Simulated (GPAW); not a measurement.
## Near-edge structure at the O K edge of Cu2O (Cuprite, Pn-3m)

How does the O K edge of Cu2O (Cuprite, Pn-3m) move when the bonds are compressed or stretched?

Program: GPAW 26.7.0. Level of theory: X-ray absorption from dipole matrix elements to empty bands, plane-wave PAW PBE+U. Results are calculated unless marked as measured.

The database entry behind the starting cell differs from later determinations by our own check (0.1 to 0.3 % short, probably kX units), so it need not match the best structure at ambient conditions.

## Step 1: The starting structure

It takes space group Pn-3m (No. 224, cubic). Conventional cell: a = 4.260 Å, b = 4.260 Å, c = 4.260 Å, α = 90.00°, β = 90.00°, γ = 90.00°. Nearest to Cu lie 2 O at 1.84 Å. O has 4 Cu at 1.84 Å nearest. Farther neighbours and most contacts between anions are not listed.

As a file:

```xyz
6
Lattice="4.2600 0.0000 0.0000 0.0000 4.2600 0.0000 0.0000 0.0000 4.2600" Properties=species:S:1:pos:R:3 pbc="T T T"
Cu    3.1950    1.0650    3.1950
Cu    3.1950    3.1950    1.0650
Cu    1.0650    3.1950    3.1950
Cu    1.0650    1.0650    1.0650
O     2.1300    2.1300    2.1300
O     0.0000    0.0000    0.0000
```

## Step 2: The field without a hole

A plain self-consistent run shows whether there is a gap and which moments survive; both decide the set-up of the core-hole run.

Contents of scf.py:

```python
import numpy as np
from ase import Atoms
from ase.parallel import parprint, paropen
from gpaw import GPAW, PW, FermiDirac, Mixer, MixerDif, setup_paths
from gpaw.test import gen
setup_paths.insert(0, '.')
gen('O', name='nch1s', xcname='PBE', corehole=(1, 0, 0), write_xml=True)
from gpaw.mpi import world
world.barrier()

atoms = Atoms('Cu4O2',
    cell=[[4.26, 0, 0],
     [0, 4.26, 0],
     [0, 0, 4.26]],
    scaled_positions=[[0.75, 0.25, 0.75],
     [0.75, 0.75, 0.25],
     [0.25, 0.75, 0.75],
     [0.25, 0.25, 0.25],
     [0.5, 0.5, 0.5],
     [0, 0, 0]],
    magmoms=[1.0, -1.0, 1.0, -1.0, 0.0, 0.0],
    pbc=True)
atoms.calc = calc = GPAW(legacy_gpaw=True, mode=PW(500, force_complex_dtype=True), xc='PBE', setups={'Cu': ':d,5', 4: 'nch1s'},
    kpts={'size': (6, 6, 6), 'gamma': True}, occupations=FermiDirac(0.05),
    charge=0, mixer=MixerDif(0.05, 8, 50), maxiter=150,
    convergence={'density': 0.0001, 'eigenstates': 1e-6}, txt='scf.txt')
energy = atoms.get_potential_energy() + calc.get_reference_energy()
ef = calc.get_fermi_level()
out = dict(energy=energy, fermi=ef, forces=atoms.get_forces().tolist(), magmoms=atoms.get_magnetic_moments().tolist())
parprint(f'all-electron energy {energy:.4f} eV, Fermi level {ef:.4f} eV')
ev = np.array([[calc.get_eigenvalues(k, s) for k in range(len(calc.get_ibz_k_points()))] for s in range(calc.get_number_of_spins())])
out['homo'], out['lumo'], out['counts'] = ev[ev < ef].max(), ev[ev > ef].min(), sorted(set((ev < ef).sum((0, 2)).tolist()))
out['filled'] = (ev[:, 0] < ef).sum(1).tolist()
import json
with paropen('out.json', 'w') as f:
    json.dump(out, f)
```

On the command line:

```bash
OMP_NUM_THREADS=1 mpirun -n 4 gpaw python scf.py
```

Numbers of over 12 decimals in the logs are rounded to 6 here.

The log of the run:

```text
Input parameters:
  convergence: {density: 0.0001,
                eigenstates: 1e-06}
  kpts: {gamma: True,
         size: (6, 6, 6)}
  maxiter: 150
  mixer: {backend: pulay,
          beta: 0.05,
          method: difference,
          nmaxold: 8,
          weight: 50}
  mode: {ecut: 500.0,
         force_complex_dtype: True,
         name: pw}
  occupations: {fixmagmom: False,
                name: fermi-dirac,
                width: 0.05}
  setups: {4: nch1s,
           Cu: :d,5}
  xc: PBE

Initialize ...

[... PAW data sets ...]

Reference energy: -184167.512081  # eV

Spin-polarized calculation.
Initial magnetic moment: 0.000000

[... convergence settings ...]
Symmetries present (total): 4
  [... symmetry matrices ...]

216 k-points: 6 x 6 x 6 Monkhorst-Pack grid + [1/12,1/12,1/12]
52 k-points in the irreducible part of the Brillouin zone
       k-points in crystal coordinates                weights
   0:     0.00000000    0.00000000    0.00000000          1/216
   1:     0.00000000    0.00000000    0.16666667          2/216
   2:     0.00000000    0.00000000    0.33333333          2/216
   3:     0.00000000    0.00000000    0.50000000          1/216
   4:     0.16666667   -0.16666667    0.00000000          2/216
   5:     0.16666667   -0.16666667    0.16666667          4/216
   6:     0.16666667   -0.16666667    0.33333333          4/216
   7:     0.16666667   -0.16666667    0.50000000          2/216
   8:     0.16666667    0.00000000    0.00000000          4/216
   9:     0.16666667    0.00000000    0.16666667          8/216
          ...
  51:     0.50000000    0.50000000    0.50000000          1/216

Wave functions: Plane wave expansion
  Cutoff energy: 500.000 eV
  Number of coefficients (min, max): 1904, 1984
  Pulay-stress correction: 0.000000 eV/Ang^3 (de/decut=0.000000)
  Using FFTW library
  Wavefunction extrapolation:
    Improved wavefunction reuse through dual PAW basis

Occupation numbers: Fermi-Dirac:
  width: 0.0500  # eV

Eigensolver
   Davidson(niter=2)

Densities:
  Coarse grid: 24*24*24 grid
  Fine grid: 48*48*48 grid
  Total Charge: 0.000000

Density mixing:
  Method: difference
  Backend: pulay
  Linear mixing parameter: 0.05
  old densities: 8
  Width of damping distribution: 1.1
  Damping of long wavelength oscillations: 50

[... Hamiltonian set-up ...]
Number of atoms: 6
Number of atomic orbitals: 44
Number of bands in calculation: 38
Number of valence electrons: 56
Bands to converge: occupied

... initialized

Initializing position-dependent things.

Density initialized from atomic densities
Creating initial wave functions:
  38 bands from LCAO basis set

Positions:
   0 Cu     3.195000    1.065000    3.195000    ( 0.0000,  0.0000,  1.0000)
   1 Cu     3.195000    3.195000    1.065000    ( 0.0000,  0.0000, -1.0000)
   2 Cu     1.065000    3.195000    3.195000    ( 0.0000,  0.0000,  1.0000)
   3 Cu     1.065000    1.065000    1.065000    ( 0.0000,  0.0000, -1.0000)
   4 O      2.130000    2.130000    2.130000    ( 0.0000,  0.0000,  0.0000)
   5 O      0.000000    0.000000    0.000000    ( 0.0000,  0.0000,  0.0000)

Unit cell:
           periodic     x           y           z      points  spacing
  1. axis:    yes    4.260000    0.000000    0.000000    24     0.1775
  2. axis:    yes    0.000000    4.260000    0.000000    24     0.1775
  3. axis:    yes    0.000000    0.000000    4.260000    24     0.1775

  Lengths:   4.260000   4.260000   4.260000
  Angles:   90.000000  90.000000  90.000000

Effective grid spacing dv^(1/3) = 0.1775

iter:   1   -27.335052                   +0.0000
iter:   2   -26.785273   -1.58  -1.35    +0.0000
iter:   3   -25.151435   -1.33  -1.40    +0.0000
iter:   4   -25.265486   -2.73  -1.71    +0.0000
iter:   5   -25.192356   -3.15  -1.75    +0.0000
iter:   6   -25.186775   -2.24  -1.91    +0.0000
iter:   7   -25.174618c  -3.00  -2.00    +0.0000
iter:   8   -25.172373c  -4.48  -2.48    +0.0000
iter:   9   -25.168809c  -4.30  -2.57    +0.0000
iter:  10   -25.168701c  -5.30  -3.41    +0.0000
iter:  11   -25.168710c  -6.40c -3.72    +0.0000
iter:  12   -25.168713c  -6.20c -4.00c   +0.0000

Converged after 12 iterations.

Dipole moment: (0.000000, -0.000000, -0.000000) |e|*Ang

Total magnetic moment: (0.000000, 0.000000, 0.000000)
Local magnetic moments:
   0 Cu ( 0.000000,  0.000000,  0.000064)
   1 Cu ( 0.000000,  0.000000, -0.000064)
   2 Cu ( 0.000000,  0.000000,  0.000064)
   3 Cu ( 0.000000,  0.000000, -0.000064)
   4 O  ( 0.000000,  0.000000,  0.000000)
   5 O  ( 0.000000,  0.000000,  0.000000)

Energy contributions relative to reference atoms: (reference = -184167.512081)

Kinetic:        +72.334490
Potential:      -69.191549
External:        +0.000000
XC:             -28.251723
Entropy (-ST):   -0.000010
Local:           -0.059926
SIC:             +0.000000
--------------------------
Free energy:    -25.168718
Extrapolated:   -25.168713

Spin contamination: 0.000212 electrons
Showing only first 2 kpts
                      Up                     Down
 Kpt  Band  Eigenvalues  Occupancy  Eigenvalues  Occupancy
  0    26      4.69954    0.99988      4.69954    0.99988
  0    27      4.69966    0.99988      4.69966    0.99988
  0    28      5.48933    0.00113      5.48933    0.00113
  0    29      6.66503    0.00000      6.66503    0.00000

  1    26      4.64548    0.99996      4.64548    0.99996
  1    27      4.64574    0.99996      4.64574    0.99996
  1    28      5.77773    0.00000      5.77773    0.00000
  1    29      7.04710    0.00000      7.04710    0.00000

Fermi level: 5.14998

Gap: 0.790 eV
Transition (v -> c):
  (s=1, k=0, n=27, [0.00, 0.00, 0.00]) -> (s=1, k=0, n=28, [0.00, 0.00, 0.00])
No difference between direct/indirect transitions

Forces in eV/Ang:
  0 Cu   -0.00000    0.00000   -0.00000
  1 Cu   -0.00000   -0.00000    0.00000
  2 Cu    0.00000   -0.00000   -0.00000
  3 Cu    0.00000    0.00000    0.00000
  4 O    -0.00000    0.00000    0.00000
  5 O    -0.00000   -0.00000   -0.00000
Scalar-relativistic atomic PBE calculation for O (Oxygen, Z=8)
Core hole in 1s state (1s occupation: 2.0)
300 radial gridpoints.
|------------------------------------------------|
|------------------------------------------------|
[... the atom generator's iteration count ...]

Energy contributions:
-------------------------
Kinetic:      +74.889487
XC:            -8.275248
Potential:   -141.614183
-------------------------
Total:        -74.999944

state      eigenvalue         ekin         rmax
-----------------------------------------------
1s^2.0 :   -18.913699    29.145489        0.129
2s^2.0 :    -0.880545     3.220963        0.871
2p^4.0 :    -0.331818     2.539146        0.819
-----------------------------------------------
(units: Bohr and Hartree)

Generating PAW setup
Kinetic energy of the core from tauc = 58.337696
Cutoffs:
rc(s)=1.300
rc(p)=1.130
rc(d)=1.170
rc(vbar)=1.300
rc(comp)=1.260
rc(nct)=1.300

Kinetic energy of the core states: 58.290978
Charge: 0.0
Core electrons: 2.0
Valence electrons: 6.0
Pseudo-core charge: 0.000736
Shape function alpha=6.299
Pseudo-electron charge 5.680117
state    eigenvalue         norm
--------------------------------
2s(2) :    -0.880545     1.081993
*s    :     0.119455
2p(4) :    -0.331818     0.878848
*p    :     0.668182
*d    :     0.000000
--------------------------------

Diagonalizing with gridspacing h=0.050

state   all-electron     PAW
-------------------------------
2s:      -0.880545    -0.881653
2p:      -0.331818    -0.335594
*d:                    0.049820
*f:                    0.077145
-------------------------------
all-electron energy -184192.6808 eV, Fermi level 5.1500 eV
```

It took 42 s on 4 MPI ranks of Arm Neoverse V1, shared host; peak memory 0.3 GiB; 2.8 min of CPU time.

The mesh shows a gap of 0.79 eV, so the hole is first treated in a charged cell, without the excited electron.

## Step 3: Supercell without a hole, the energy reference

The photon energy needs a difference of total energies, so the cell and mesh of the coming hole run are first run without a hole.

scf.py, as its differences from that of step 2:

```diff
@@ -10,16 +10,22 @@
 
-atoms = Atoms('Cu4O2',
-    cell=[[4.26, 0, 0],
-     [0, 4.26, 0],
-     [0, 0, 4.26]],
-    scaled_positions=[[0.75, 0.25, 0.75],
-     [0.75, 0.75, 0.25],
-     [0.25, 0.75, 0.75],
-     [0.25, 0.25, 0.25],
-     [0.5, 0.5, 0.5],
-     [0, 0, 0]],
-    magmoms=[1.0, -1.0, 1.0, -1.0, 0.0, 0.0],
+atoms = Atoms('Cu8O4',
+    cell=[[4.26, 0, 4.26],
+     [0, 4.26, 4.26],
+     [-4.26, 0, 4.26]],
+    scaled_positions=[[0.625, 0.25, 0.875],
+     [0.125, 0.25, 0.375],
+     [0.125, 0.75, 0.375],
+     [0.625, 0.75, 0.875],
+     [0.125, 0.75, 0.875],
+     [0.625, 0.75, 0.375],
+     [0.125, 0.25, 0.875],
+     [0.625, 0.25, 0.375],
+     [0.25, 0.5, 0.75],
+     [0.75, 0.5, 0.25],
+     [0, 0, 0],
+     [0.5, 0, 0.5]],
+    magmoms=[1.0, 1.0, -1.0, -1.0, 1.0, 1.0, -1.0, -1.0, 0.0, 0.0, 0.0, 0.0],
     pbc=True)
-atoms.calc = calc = GPAW(legacy_gpaw=True, mode=PW(500, force_complex_dtype=True), xc='PBE', setups={'Cu': ':d,5', 4: 'nch1s'},
-    kpts={'size': (6, 6, 6), 'gamma': True}, occupations=FermiDirac(0.05),
+atoms.calc = calc = GPAW(legacy_gpaw=True, mode=PW(500, force_complex_dtype=True), xc='PBE', setups={'Cu': ':d,5', 8: 'nch1s'},
+    kpts={'size': (4, 4, 4), 'gamma': True}, occupations=FermiDirac(0.02),
     charge=0, mixer=MixerDif(0.05, 8, 50), maxiter=150,
```

The log of the run:

```text
Input parameters:
  convergence: {density: 0.0001,
                eigenstates: 1e-06}
  kpts: {gamma: True,
         size: (4, 4, 4)}
  maxiter: 150
  mixer: {backend: pulay,
          beta: 0.05,
          method: difference,
          nmaxold: 8,
          weight: 50}
  mode: {ecut: 500.0,
         force_complex_dtype: True,
         name: pw}
  occupations: {fixmagmom: False,
                name: fermi-dirac,
[...]
2s(2) :    -0.880545     1.081993
*s    :     0.119455
2p(4) :    -0.331818     0.878848
*p    :     0.668182
*d    :     0.000000
--------------------------------

Diagonalizing with gridspacing h=0.050

state   all-electron     PAW
-------------------------------
2s:      -0.880545    -0.881653
2p:      -0.331818    -0.335594
*d:                    0.049820
*f:                    0.077145
-------------------------------
all-electron energy -368385.3676 eV, Fermi level 5.1061 eV
[key lines of the parts left out:]
Converged after 13 iterations.
Dipole moment: (-23.078771, -0.000000, -0.000000) |e|*Ang
Free energy:    -50.343572
Fermi level: 5.10614
```

Elapsed: 73 s, on 4 MPI ranks; peak memory 0.47 GiB.

Reference energy: -368385.368 eV with the cores included.

(Continued in part 2 of 3.)

[Banner, clock and machine lines of the logs are left out without a mark of their own.]

[Logs are printed without paths, hosts, clocks, repeated set-up lines and the standing remarks that a program may print on its own settings, such as how far it seeks lower states.]

[Hosts, paths, dates, database ids (printed as entryN), source tags and the programs' standing remarks are cut or masked in the printed files.]

[Lists of maxima count a maximum above −3 eV only where it reaches 4 % of the highest in the window and stands out from its surroundings by 2 % of it (1.5 % where it reaches 55 %); shoulders and weaker maxima are passed over, and of the rest the first, up to two pre-edge ones and the few strongest are named.]
